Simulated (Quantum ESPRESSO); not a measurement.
# Monolayer T-PtSe2: surface electronic structure, part 12 of 12

Wanted: the bands by layer, the work function or ionisation potential, and valence spectra of monolayer T-PtSe2.

From the literature, measured:
- Band energy, conduction band minimum above the Fermi level, 1 ML: 0.24 eV (scanning tunnelling spectroscopy; MBE-grown monolayer islands on bilayer graphene; relative to Fermi level, set by substrate work function and charge transfer from graphene; average over islands). “Atomic-layer controlled THz Spintronic emission from Epitaxially grown Two dimensional PtSe2/ferromagnet heterostructures”, 2023, arxiv:2305.06895.
- Core-level shift, Se 3d shift between 1H and 1T PtSe2 (magnitude; sign not stated in text): 0.4 eV (in-situ synchrotron XPS; 1T monolayer on Pt(111) annealed at 400 C to the 1H/1T pattern; Mixed 1H/1T film with Se loss on Pt(111); new peaks assigned to 1H by analogy with MoTe2; sign of shift not stated.). “Intrinsically patterned two-dimensional materials for selective adsorption of molecules and nanoclusters”, 2020, arxiv:2004.02433.
- Band energy, valence band maximum of the first layer, energy below the Fermi level: 1.47 eV (scanning tunnelling spectroscopy; MBE-grown first layer on HOPG; 77 K; Relative to the Fermi level, which depends on substrate and doping; not an intrinsic band energy). “Precise Layer-Dependent Electronic Structure of MBE-Grown PtSe2”, 2021, arxiv:2105.03334.

Quantum ESPRESSO 7.5; DFT, PBE, plane waves, ultrasoft GBRV pseudopotentials, scalar-relativistic (the session's first sound run).

So far, gap on the k-mesh (eV): step 5 (relaxation) 1.66; step 6 (self-consistent run) 1.40; step 9 (with spin–orbit coupling: self-consistent run) 1.22; step 12 (with LDA: self-consistent run) 1.33; step 15 (constant-energy maps: self-consistent run) 1.40.

**16. Maps in the surface zone**

The bands are solved at chosen points on the fixed potential, and their plane-wave coefficients give each state's share by layer.

File bands.in:

```
&control
  calculation = 'bands'
  prefix = 'pes'
  outdir = './tmp'
  pseudo_dir = './pp'
  verbosity = 'high'
/
&system
  ibrav = 0
  nat = 3
  ntyp = 2
  ecutwfc = 40.0
  ecutrho = 200.0
  occupations = 'smearing'
  nbnd = 22
  smearing = 'fd'
  degauss = 0.00147
/
&electrons
  conv_thr = 3e-09
  mixing_beta = 0.3
  electron_maxstep = 120
  mixing_mode = 'local-TF'
  diago_full_acc = .true.
/
ATOMIC_SPECIES
Se 78.9710 se_pbe_v1.uspp.F.UPF
Pt 195.0840 pt_pbe_v1.4.uspp.F.UPF
CELL_PARAMETERS angstrom
 3.723999940 0.000000000 0.000000000
 -1.861999970 3.225077040 0.000000000
 0.000000000 0.000000000 17.531001550
ATOMIC_POSITIONS crystal
Se 0.333333330 0.666666670 0.574849780
Pt 0.000000000 0.000000000 0.500000000
Se 0.666666670 0.333333330 0.425150220
K_POINTS crystal
83
 0.28402690 -0.26206410 0.00000000 1
 0.37352350 -0.30681240 0.00000000 1
 0.46302010 -0.35156070 0.00000000 1
 -0.44748320 -0.39630900 0.00000000 1
 -0.35798660 -0.44105740 0.00000000 1
 -0.26848990 -0.48580570 0.00000000 1
 ! [... 75 more points ...]
 -0.08949660 0.04474830 0.00000000 1
 0.00000000 0.00000000 0.00000000 1
```

Run with:

```bash
$ OMP_NUM_THREADS=1 mpirun -n 8 pw.x -nk 8 -in bands.in > bands.out
```

Log:

```text
[banner, memory and clock lines left out]
Program PWSCF v.7.5 starts

          URL

     Atomic positions and unit cell read from directory:
     ./tmp/pes.save/

     Message from routine setup:
     using ibrav=0 with symmetry is DISCOURAGED, use correct ibrav instead

     G-vector sticks info

     bravais-lattice index     =            0
     lattice parameter (alat)  =       7.0373  a.u.
     unit-cell volume          =    1420.8659 (a.u.)^3
     number of atoms/cell      =            3
     number of atomic types    =            2
     number of electrons       =        28.00
     number of Kohn-Sham states=           22
     kinetic-energy cutoff     =      40.0000  Ry
     charge density cutoff     =     200.0000  Ry
     Exchange-correlation=  SLA  PW   PBX  PBC
                           (   1   4   3   4   0   0   0)

     celldm(1)=   7.037340  celldm(2)=   0.000000  celldm(3)=   0.000000
     celldm(4)=   0.000000  celldm(5)=   0.000000  celldm(6)=   0.000000

     crystal axes: (cart. coord. in units of alat)
               a(1) = (   1.000000   0.000000   0.000000 )
               a(2) = (  -0.500000   0.866025   0.000000 )
               a(3) = (   0.000000   0.000000   4.707573 )

     reciprocal axes: (cart. coord. in units 2 pi/alat)
               b(1) = (  1.000000  0.577351 -0.000000 )
               b(2) = (  0.000000  1.154701  0.000000 )
               b(3) = (  0.000000 -0.000000  0.212424 )

     PseudoPot. # 1 for Se read from file:
     ./pp/se_pbe_v1.uspp.F.UPF
     Pseudo is Ultrasoft + core correction, Zval =  6.0
     Generated by new atomic code, or converted to UPF format
     Using radial grid of  877 points,  6 beta functions with:
                l(1) =   0
                l(2) =   0
                l(3) =   1
                l(4) =   1
                l(5) =   2
                l(6) =   2
     Q(r) pseudized with  8 coefficients,  rinner =    1.300   1.300   1.300
                                                       1.300   1.300

     PseudoPot. # 2 for Pt read from file:
     ./pp/pt_pbe_v1.4.uspp.F.UPF
     Pseudo is Ultrasoft + core correction, Zval = 16.0
     Generated by new atomic code, or converted to UPF format
     Using radial grid of  985 points,  6 beta functions with:
                l(1) =   0
                l(2) =   0
                l(3) =   1
                l(4) =   1
                l(5) =   2
                l(6) =   2
     Q(r) pseudized with  8 coefficients,  rinner =    1.300   1.300   1.300
                                                       1.300   1.300

     atomic species   valence    mass     pseudopotential
     Se                6.00    78.97100     Se( 1.00)
     Pt               16.00   195.08400     Pt( 1.00)

     12 Sym. Ops., with inversion, found

                                    s                        frac. trans.

      isym =  1     identity

 cryst.   s( 1) = (     1          0          0      )
                  (     0          1          0      )
                  (     0          0          1      )

 cart.    s( 1) = (  1.0000000 -0.0000000  0.0000000 )
                  (  0.0000000  1.0000000  0.0000000 )
                  (  0.0000000  0.0000000  1.0000000 )

      isym =  2     180 deg rotation - cart. axis [1,0,0]

 cryst.   s( 2) = (     1          0          0      )
                  (    -1         -1          0      )
                  (     0          0         -1      )

 cart.    s( 2) = (  1.0000000  0.0000000  0.0000000 )
                  (  0.0000000 -1.0000000  0.0000000 )
                  (  0.0000000  0.0000000 -1.0000000 )

      isym =  3     120 deg rotation - cryst. axis [0,0,1]

 cryst.   s( 3) = (     0          1          0      )
                  (    -1         -1          0      )
                  (     0          0          1      )

 cart.    s( 3) = ( -0.5000000 -0.8660258  0.0000000 )
                  (  0.8660250 -0.5000000  0.0000000 )
                  (  0.0000000  0.0000000  1.0000000 )

      isym =  4     120 deg rotation - cryst. axis [0,0,-1]

 cryst.   s( 4) = (    -1         -1          0      )
                  (     1          0          0      )
                  (     0          0          1      )

 cart.    s( 4) = ( -0.5000000  0.8660258  0.0000000 )
                  ( -0.8660250 -0.5000000  0.0000000 )
                  (  0.0000000  0.0000000  1.0000000 )

      isym =  5     180 deg rotation - cryst. axis [0,1,0]

 cryst.   s( 5) = (    -1         -1          0      )
[...]
cart.    s( 5) = ( -0.5000000 -0.8660258  0.0000000 )
[...]
isym =  6     180 deg rotation - cryst. axis [1,1,0]

 cryst.   s( 6) = (     0          1          0      )
[...]
cart.    s( 6) = ( -0.5000000  0.8660258  0.0000000 )
[...]
isym =  7     inversion

 cryst.   s( 7) = (    -1          0          0      )
[...]
cart.    s( 7) = ( -1.0000000  0.0000000  0.0000000 )
[...]
isym =  8     inv. 180 deg rotation - cart. axis [1,0,0]

 cryst.   s( 8) = (    -1          0          0      )
[...]
cart.    s( 8) = ( -1.0000000 -0.0000000  0.0000000 )
[...]
isym =  9     inv. 120 deg rotation - cryst. axis [0,0,1]

 cryst.   s( 9) = (     0         -1          0      )
[...]
cart.    s( 9) = (  0.5000000  0.8660258  0.0000000 )
[...]
isym = 10     inv. 120 deg rotation - cryst. axis [0,0,-1]

 cryst.   s(10) = (     1          1          0      )
[...]
cart.    s(10) = (  0.5000000 -0.8660258  0.0000000 )
[...]
isym = 11     inv. 180 deg rotation - cryst. axis [0,1,0]

 cryst.   s(11) = (     1          1          0      )
                  (     0         -1          0      )
                  (     0          0          1      )

 cart.    s(11) = (  0.5000000  0.8660258  0.0000000 )
                  (  0.8660250 -0.5000000  0.0000000 )
                  (  0.0000000  0.0000000  1.0000000 )

      isym = 12     inv. 180 deg rotation - cryst. axis [1,1,0]

 cryst.   s(12) = (     0         -1          0      )
                  (    -1          0          0      )
                  (     0          0          1      )

 cart.    s(12) = (  0.5000000 -0.8660258  0.0000000 )
                  ( -0.8660250 -0.5000000  0.0000000 )
                  (  0.0000000  0.0000000  1.0000000 )

   Cartesian axes

     site n.     atom                  positions (alat units)
         1        Se     tau(   1) = (  -0.0000000   0.5773500   2.7061473  )
[...]
k = 0.4630-0.1386 0.0000 (  6084 PWs)   bands (ev):

   -53.8796 -53.8727 -53.8079 -13.8107 -13.4582  -6.8393  -5.8707  -5.3425
    -4.7355  -4.2590  -3.3067  -3.1328  -2.5171  -1.8435   0.9026   1.2452
     4.0662   5.7659   6.1962   6.5673   7.2314   7.7485

          k =-0.4475-0.7160 0.0000 (  6095 PWs)   bands (ev):

   -53.8800 -53.8738 -53.8077 -13.6186 -13.4872  -6.9510  -5.9090  -5.1307
    -4.6886  -4.4223  -3.4475  -3.3921  -2.4011  -2.0622   0.8527   1.1466
     4.2837   6.0662   6.8515   7.2229   7.2922   7.7609

          k =-0.3580-0.7160 0.0000 (  6090 PWs)   bands (ev):

   -53.8795 -53.8746 -53.8077 -13.5974 -13.4799  -6.7815  -5.9496  -5.3179
    -4.6431  -4.6208  -3.4763  -3.3369  -2.3876  -1.9067   0.6294   1.0688
     4.6090   6.2720   6.8532   7.2722   7.6069   7.9419

          k =-0.2685-0.7160 0.0000 (  6092 PWs)   bands (ev):

   -53.8788 -53.8746 -53.8077 -13.6963 -13.4591  -6.5347  -5.9395  -5.5421
    -4.7928  -4.6608  -3.3729  -3.0950  -2.5211  -1.6138   0.4153   1.0867
     4.9225   5.8464   6.6027   7.4543   7.7961   7.8281

          k =-0.1790 0.4387 0.0000 (  6072 PWs)   bands (ev):

   -53.8789 -53.8735 -53.8078 -13.8237 -13.4501  -6.5688  -5.9406  -5.4128
    -4.7766  -4.6592  -3.3125  -2.9655  -2.4920  -1.5606   0.5370   1.1277
     4.6406   5.7956   6.1631   7.0015   7.2999   7.6475

          k =-0.0895 0.4387 0.0000 (  6084 PWs)   bands (ev):

   -53.8792 -53.8723 -53.8080 -13.9249 -13.4457  -6.7234  -5.8619  -5.4625
    -4.8004  -4.1978  -3.3332  -2.9327  -2.3876  -1.7583   0.8698   1.2791
     4.0043   5.6462   5.9277   6.3275   6.9795   7.5987

          k = 0.0000 0.4387 0.0000 (  6072 PWs)   bands (ev):

[...]
3.6895   5.3672   5.8979   6.0863   6.9119   7.5216

          k = 0.2840-0.0491 0.0000 (  6055 PWs)   bands (ev):

[...]
4.6444   4.8423   5.1805   5.6414   6.6153   6.8855

          k = 0.3735-0.0491 0.0000 (  6072 PWs)   bands (ev):

[...]
4.7782   5.3195   5.4201   6.2930   6.8779   7.4478

          k = 0.4630-0.0491 0.0000 (  6082 PWs)   bands (ev):

[...]
4.7487   5.7135   6.1025   7.0017   7.3294   7.6097

          k =-0.4475-0.6265 0.0000 (  6095 PWs)   bands (ev):

[...]
4.8181   6.1663   6.9466   7.3539   7.8056   8.1034

          k =-0.3580-0.6265 0.0000 (  6121 PWs)   bands (ev):

[...]
4.9241   6.8276   6.9243   7.7272   7.9619   8.0494

          k =-0.2685-0.6265 0.0000 (  6098 PWs)   bands (ev):

[...]
4.9111   6.4354   7.1899   7.4795   7.9547   8.0811

          k =-0.1790-0.6265 0.0000 (  6086 PWs)   bands (ev):

[...]
4.4616   6.1814   6.7778   7.2129   7.4801   7.8222

          k =-0.0895-0.6265 0.0000 (  6091 PWs)   bands (ev):

[...]
k = 0.0000 0.5282 0.0000 (  6078 PWs)   bands (ev):

[...]
k =-0.4630-0.0491 0.0000 (  6082 PWs)   bands (ev):

[...]
k = 0.2840 0.0404 0.0000 (  6059 PWs)   bands (ev):

[...]
k = 0.3735 0.0404 0.0000 (  6068 PWs)   bands (ev):

[...]
k = 0.4630 0.0404 0.0000 (  6084 PWs)   bands (ev):

[...]
k =-0.4475-0.5370 0.0000 (  6096 PWs)   bands (ev):

[...]
k =-0.3580-0.5370 0.0000 (  6125 PWs)   bands (ev):

[...]
k =-0.2685-0.5370 0.0000 (  6095 PWs)   bands (ev):

[...]
k =-0.1790-0.5370 0.0000 (  6096 PWs)   bands (ev):

[...]
k =-0.0895-0.5370 0.0000 (  6097 PWs)   bands (ev):

[...]
k = 0.0000-0.5370 0.0000 (  6074 PWs)   bands (ev):

[...]
k = 0.2840 0.1299 0.0000 (  6058 PWs)   bands (ev):

[...]
k = 0.3735 0.1299 0.0000 (  6081 PWs)   bands (ev):

[...]
k = 0.4630 0.1299 0.0000 (  6084 PWs)   bands (ev):

[...]
k =-0.4475-0.4475 0.0000 (  6088 PWs)   bands (ev):

[...]
k =-0.3580-0.4475 0.0000 (  6086 PWs)   bands (ev):

[...]
k = 0.0000-0.4475 0.0000 (  6074 PWs)   bands (ev):

[...]
k = 0.2840 0.2194 0.0000 (  6060 PWs)   bands (ev):

[...]
k = 0.3735 0.2194 0.0000 (  6076 PWs)   bands (ev):

[...]
k = 0.4630 0.2194 0.0000 (  6086 PWs)   bands (ev):

[...]
k = 0.0000-0.3580 0.0000 (  6066 PWs)   bands (ev):

[...]
k =-0.4630 0.2194 0.0000 (  6086 PWs)   bands (ev):

[...]
k = 0.2840 0.3089 0.0000 (  6084 PWs)   bands (ev):

[...]
k = 0.3735 0.3089 0.0000 (  6076 PWs)   bands (ev):

[...]
k = 0.4630 0.3089 0.0000 (  6074 PWs)   bands (ev):

[...]
k = 0.0000-0.2685 0.0000 (  6060 PWs)   bands (ev):

[...]
k = 0.2840 0.3984 0.0000 (  6088 PWs)   bands (ev):

[...]
k = 0.3735 0.3984 0.0000 (  6080 PWs)   bands (ev):

[...]
k = 0.4630 0.3984 0.0000 (  6085 PWs)   bands (ev):

[...]
k = 0.0000-0.1790 0.0000 (  6030 PWs)   bands (ev):

[...]
k = 0.2840 0.4879 0.0000 (  6107 PWs)   bands (ev):

[...]
k = 0.3735 0.4879 0.0000 (  6109 PWs)   bands (ev):

[...]
k = 0.4630 0.4879 0.0000 (  6093 PWs)   bands (ev):

[...]
k =-0.3580-0.0895 0.0000 (  6072 PWs)   bands (ev):

[...]
k =-0.2685-0.0895 0.0000 (  6056 PWs)   bands (ev):

[...]
k =-0.1790-0.0895 0.0000 (  6046 PWs)   bands (ev):

[...]
k =-0.0895-0.0895 0.0000 (  6007 PWs)   bands (ev):

[...]
k = 0.0000-0.0895 0.0000 (  6023 PWs)   bands (ev):

[...]
k = 0.2840 0.5774 0.0000 (  6127 PWs)   bands (ev):

[...]
k = 0.3735 0.5774 0.0000 (  6113 PWs)   bands (ev):

[...]
4.9607   6.7252   7.2048   7.7233   7.7832   8.0989

          k = 0.4630 0.5774 0.0000 (  6097 PWs)   bands (ev):

[...]
4.9327   5.9841   6.8363   7.5755   7.8614   7.9293

          k =-0.4475-0.0000 0.0000 (  6079 PWs)   bands (ev):

[...]
4.9734   5.5160   5.9552   6.9079   7.2535   7.8335

          k =-0.3580-0.0000 0.0000 (  6067 PWs)   bands (ev):

[...]
5.0485   5.1922   5.2607   6.1653   6.7810   7.5168

          k =-0.2685 0.0000 0.0000 (  6063 PWs)   bands (ev):

   -53.8742 -53.8708 -53.8087 -14.6022 -13.3852  -6.1903  -5.9652  -5.7399
    -4.6451  -4.5193  -3.3044  -1.5639  -1.5314  -1.1816   0.5480   0.9175
     4.5342   4.8211   5.3407   5.5780   6.4088   6.7837

          k =-0.1790-0.0000 0.0000 (  6023 PWs)   bands (ev):

   -53.8718 -53.8699 -53.8091 -14.8895 -13.3629  -6.2318  -6.0767  -5.9623
    -4.2606  -4.2498  -3.0231  -1.3710  -1.2914  -1.1985   0.7586   1.3815
     4.0092   4.4663   4.8925   5.6560   5.7971   6.5547

          k =-0.0895-0.0000 0.0000 (  6023 PWs)   bands (ev):

   -53.8699 -53.8695 -53.8094 -15.0766 -13.3490  -6.2248  -6.1770  -6.1420
    -4.0532  -4.0289  -2.5872  -1.6273  -1.1765  -1.1307   1.4221   1.7312
     3.5574   4.2131   4.4822   4.8834   5.8810   6.4100

          k = 0.0000 0.0000 0.0000 (  6049 PWs)   bands (ev):

   -53.8693 -53.8693 -53.8095 -15.1413 -13.3444  -6.2143  -6.2143  -6.2074
    -3.9725  -3.9725  -2.3677  -1.7419  -1.1343  -1.1343   1.8468   1.8468
     3.3483   4.0983   4.3388   4.4836   5.8135   6.3419

     XML data file, pseudopotentials, collected wavefunctions

                                        0.00s GPU  (     949 calls)
```

Elapsed: 41 s, on 8 MPI ranks of Arm Neoverse V2, shared host; 5.4 min of CPU time.

A(k, E = -0.30 eV), top over kx and ky. Zero: valence-band maximum; centre [0, 0, 0]; axes [1, 0, 0], [0, 1, 0].

Ten even steps from '0' (0.007 eV⁻¹) to '9' (0.708 eV⁻¹):
```
81000110001100018
22300000000000322
21400000000000412
72000010001000027
40000526262500004
40000613731600004
10000887978800001
00015486268451000
00051492129415000
00015486268451000
10000887978800001
40000613731600004
40000526262500004
72000010001000027
21400000000000412
22300000000000322
81000110001100018
```
Columns: kx (Å⁻¹) from -1.21 to 1.21; rows upwards: ky (Å⁻¹) from -1.21 to 1.21.

A(k, E = -0.80 eV), top over kx and ky. Zero: valence-band maximum; centre [0, 0, 0]; axes [1, 0, 0], [0, 1, 0].

Ten even steps from '_' (0.022 eV⁻¹) to '@' (0.528 eV⁻¹):
```
**..==::++____..@@..____++::==..**
..::__..--++**______**++--..__::..
..::__..--++++______++++--..__::..
++..::--++____::**::____++--::..++
--@@____++____++::++____++____@@--
__**____##::##______##::##____**__
__++__==--++__________++--==__++__
..==--__==..____..____..==__--==..
--==____**____..--..____**____==--
..==--__==..____..____..==__--==..
__++__==--++__________++--==__++__
__**____##::##______##::##____**__
--@@____++____++::++____++____@@--
++..::--++____::**::____++--::..++
..::__..--++++______++++--..__::..
..::__..--++**______**++--..__::..
**..==::++____..@@..____++::==..**
```
Columns: kx (Å⁻¹) from -1.21 to 1.21; rows upwards: ky (Å⁻¹) from -1.21 to 1.21.

Levels are drawn here with a half width of 0.1 eV, so heights of A(k,E) don't compare between steps with other widths.

In the map at -0.30 eV the intensity peaks 0.30 Å⁻¹ from the map's centre (the map runs past the first zone), and 31 % of the points pass 30 % of that peak; the grid step of 0.15 Å⁻¹ is coarse against sharp contours.

**17. Results**

```json
{"ionisation potential": "5.70 eV", "electron affinity (Kohn–Sham)": "4.32 eV"}
```

**Reading.** The valence top of monolayer T-PtSe2 lies 5.70 eV below the vacuum and the lowest empty level 4.32 eV without spin–orbit coupling (5.51 and 4.31 eV with it). The gap on the path is indirect, from a point between K and Γ to a point between Γ and M; with spin–orbit coupling it is indirect, from Γ to a point between Γ and M, 1.20 eV. No difference from the measured values is worked out, since they weren't matched one to one with these outputs. The in-plane lattice is the parent's, not this functional's own, and band edges are sensitive to such strain. Where the k-mesh misses a band edge that the path finds, ionisation potential and affinity are moved to the path's edges (steps: bands potential, soc potential and lda potential). The affinity uses the Kohn–Sham gap, which is too small, so the true affinity is lower and the true ionisation potential usually higher.

[Logs are printed without paths, hosts, clocks, repeated set-up lines and the standing remarks that a program may print on its own settings, such as how far it seeks lower states.]

[Hosts, paths, dates, database ids (printed as entryN), source tags and the programs' standing remarks are cut or masked in the printed files.]

[Maps of the electrostatic potential energy from the unnamed code leave out the sawtooth potential of an applied field or a dipole correction, so their vacuum need not be flat; work functions include it.]
